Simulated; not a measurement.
# Bands by layer and vacuum level of the (001) face of NaBi (6-atom slab), part 3 of 3

How far below the vacuum do the levels of the (001) face of NaBi (6-atom slab) lie, and where along the normal do they sit?

DFT, PBEsol, plane-wave PAW, default files, scalar-relativistic (the session's first sound run).

So far, work function, upper face (eV): step 3 (relaxation, PBEsol) 4.75; step 4 (layer-resolved bands, DOS and potential, PBEsol) 4.80; step 5 (with spin–orbit coupling, PBEsol spin-orbit) 4.67; step 7 (before relaxation, PBEsol) 4.80.

## 8. Constant-energy maps

Analysers record intensity over the zone at fixed energy, so the same weights are taken on a square grid of wave vectors.

File input.yaml:

```yaml
crystal:
  lattice:
    - [3.40520362, 0.0, 0.0]
    - [0.0, 3.40520362, 0.0]
    - [0.0, 0.0, 28.16784655]
  atoms:
    - { symbol: Bi, position: [1.0, 1.0, 0.715946881] }
    - { symbol: Na, position: [0.5, 0.5, 0.6289978688] }
    - { symbol: Bi, position: [1.0, 1.0, 0.5422788249] }
    - { symbol: Na, position: [0.5, 0.5, 0.456802354] }
    - { symbol: Bi, position: [1.0, 1.0, 0.370407063] }
    - { symbol: Na, position: [0.5, 0.5, 0.284011772] }
kpoints:
  mp_grid: { grid: [12, 12, 1] }
scf:
  occupations: { method: fermi_dirac, width: 0.05 }
  n_extra_bands: 8
hamiltonian:
  xc: pbesol
  pseudopotentials: { kind: paw }
output:
  forces: true
  write_potential: true
  volumetric_format: []
  eigenstates:
    kpoints:
      - [0.3800035, 0.3800035, 0.0]
      - [0.4420031, 0.3800035, 0.0]
      - [-0.4959972, 0.3800035, 0.0]
      - [-0.4339976, 0.3800035, 0.0]
      - [-0.3719979, 0.3800035, 0.0]
      - [-0.3099983, 0.3800035, 0.0]
      # [... 58 more points ...]
      - [0.0, -0.0619997, 0.0]
      - [0.0, 0.0, 0.0]
    e_range: [-3.0, 1.5]
    unfold:
      supercell_matrix: [[1, 0, 0], [0, 1, 0], [0, 0, 1]]
      layers:
        axis: 3
        edges: [0.142006, 0.413605, 0.435204, 0.564796, 0.586395, 0.857994]
efield:
  axis: 3
  dipole_correction: true
```

Command:

```sh
dft run input.yaml --threads 4 --pin off --max-ram 8192MiB --backend cpu --events-out ev --progress --plain --runs-dir out
```

It took 29 s on 4 threads of Arm Neoverse V2, shared host; peak memory 0.93 GiB.

This step gave:

```yaml
free_energy: -41154.6222 eV
energy_at_zero_smearing: -41154.6115 eV
smearing_term_ts: 0.02153 eV
work_function_upper_face: 4.800 eV
work_function_lower_face: 2.957 eV
```

A(k, E = +0.00 eV), top over kx and ky. Zero: Fermi level; centre [0, 0, 0]; axes [1, 0, 0], [0, 1, 0].

Values in eV⁻¹, 12 rows by 16 columns, each cell a mean:
```
0.49 0.21 0.21 0.41 0.51 0.73 0.44 0.14 0.14 0.44 0.73 0.51 0.41 0.21 0.21 0.49
0.20 0.33 0.27 0.44 0.88 0.66 1.58 0.39 0.39 1.58 0.66 0.88 0.44 0.27 0.33 0.20
0.38 0.36 0.35 0.35 0.65 0.75 0.27 0.10 0.10 0.27 0.75 0.65 0.35 0.35 0.36 0.38
0.56 0.68 0.57 0.81 1.80 1.09 0.09 0.10 0.10 0.09 1.09 1.80 0.81 0.57 0.68 0.56
0.51 1.22 1.27 0.26 0.12 0.23 0.19 0.18 0.18 0.19 0.23 0.12 0.26 1.27 1.22 0.51
0.14 0.58 0.43 0.07 0.08 0.25 0.04 0.01 0.01 0.04 0.25 0.08 0.07 0.43 0.58 0.14
0.14 0.58 0.43 0.07 0.08 0.25 0.04 0.01 0.01 0.04 0.25 0.08 0.07 0.43 0.58 0.14
0.51 1.22 1.27 0.26 0.12 0.23 0.19 0.18 0.18 0.19 0.23 0.12 0.26 1.27 1.22 0.51
0.56 0.68 0.57 0.81 1.80 1.09 0.09 0.10 0.10 0.09 1.09 1.80 0.81 0.57 0.68 0.56
0.38 0.36 0.35 0.35 0.65 0.75 0.27 0.10 0.10 0.27 0.75 0.65 0.35 0.35 0.36 0.38
0.20 0.33 0.27 0.44 0.88 0.66 1.58 0.39 0.39 1.58 0.66 0.88 0.44 0.27 0.33 0.20
0.49 0.21 0.21 0.41 0.51 0.73 0.44 0.14 0.14 0.44 0.73 0.51 0.41 0.21 0.21 0.49
```
Columns: kx (Å⁻¹) from -1.14 to 1.14; rows upwards: ky (Å⁻¹) from -1.14 to 1.14.

A(k, E = -0.50 eV), top over kx and ky. Zero: Fermi level; centre [0, 0, 0]; axes [1, 0, 0], [0, 1, 0].

Ten even steps from '_' (0.03 eV⁻¹) to '@' (2.90 eV⁻¹):
```
__..__::__@@____--%%++%%--____@@__::__..__
..______..::--______..______--::..______..
________....--______________--....________
::______..::::____......____::::..______::
__......__@@____**++--++**____@@__......__
@@::..::@@..::**__________**::..@@::..::@@
__----::__::**==**......**==**::__::----__
__________**==______..______==**__________
--______**__**______________**__**______--
%%____..++__..______________..__++..____%%
++..__..--__....__________....__--..__..++
%%____..++__..______________..__++..____%%
--______**__**______________**__**______--
__________**==______..______==**__________
__----::__::**==**......**==**::__::----__
@@::..::@@..::**__________**::..@@::..::@@
__......__@@____**++--++**____@@__......__
::______..::::____......____::::..______::
________....--______________--....________
..______..::--______..______--::..______..
__..__::__@@____--%%++%%--____@@__::__..__
```
Columns: kx (Å⁻¹) from -1.14 to 1.14; rows upwards: ky (Å⁻¹) from -1.14 to 1.14.

Levels are drawn here with a half width of 0.08 eV, so heights of A(k,E) don't compare between steps with other widths.

In the map at +0.00 eV the intensity peaks 0.65 Å⁻¹ from the map's centre (the map runs past the first zone), and 6 % of the points pass 30 % of that peak; the grid step of 0.11 Å⁻¹ is coarse against sharp contours.

## 9. Summary of results

```yaml
work_function: 4.80 eV (other face 2.96 eV)
states_held_at_the_top: -1.91 eV at M (99 % in the top region)
```

The Fermi level of the (001) face of NaBi (6-atom slab) lies 4.80 eV (other face 2.96 eV) below the vacuum. 1 level of weight over 0.3 between −3.0 and 3.0 eV at the labelled points keeps to the outer layers (over 60 % in the top region, under 6 % in the middle), as surface states do (in so thin a slab a quantum-well level with a node in the middle can look the same); it lies at -1.91 eV (M). At 21.2 eV the valence spectrum has its highest listed peaks within 10.8 eV at 0.7 eV (Bi 6p) and 1.8 eV (Bi 6p). At 1486.7 eV the valence spectrum has its highest listed peaks within 13 eV at 0.7 eV (Bi 6p), 1.3 eV (Bi 6p), 1.6 eV (Bi 6p) and 10.2 eV (Bi 6s), and the deeper Bi 5d line at 22.4 eV is higher still (without the spin–orbit splitting that a measurement shows). The shell named is the one with most of the intensity, cross sections included, not always the one with most states there. With spin-orbit coupling on, the work function moves from 4.80 to 4.67 eV. With the starting positions, the work function stays within 0.02 eV. The structure comes from a computed Materials Project entry, not from a measurement. Semilocal functionals put filled localised shells such as Bi 5d too near the top of the filled states. Small or evenly spaced maxima in the DOS and spectra can be ripples of the k-mesh or the slab's few quantum-well levels. The slab's own atoms span 12.2 Å, so bulk bands appear as a few quantum-well levels, and states of the two faces can mix. The program warns of density or levels in the vacuum in some of these runs, so vacuum levels and energy differences can be a little off.

[Logs are printed without paths, hosts, clocks, repeated set-up lines and the standing remarks that a program may print on its own settings, such as how far it seeks lower states.]

[Hosts, paths, dates, database ids (printed as entryN), source tags and the programs' standing remarks are cut or masked in the printed files.]

[Maps of the electrostatic potential energy from the program leave out the sawtooth potential of an applied field or a dipole correction, so their vacuum need not be flat; work functions include it.]
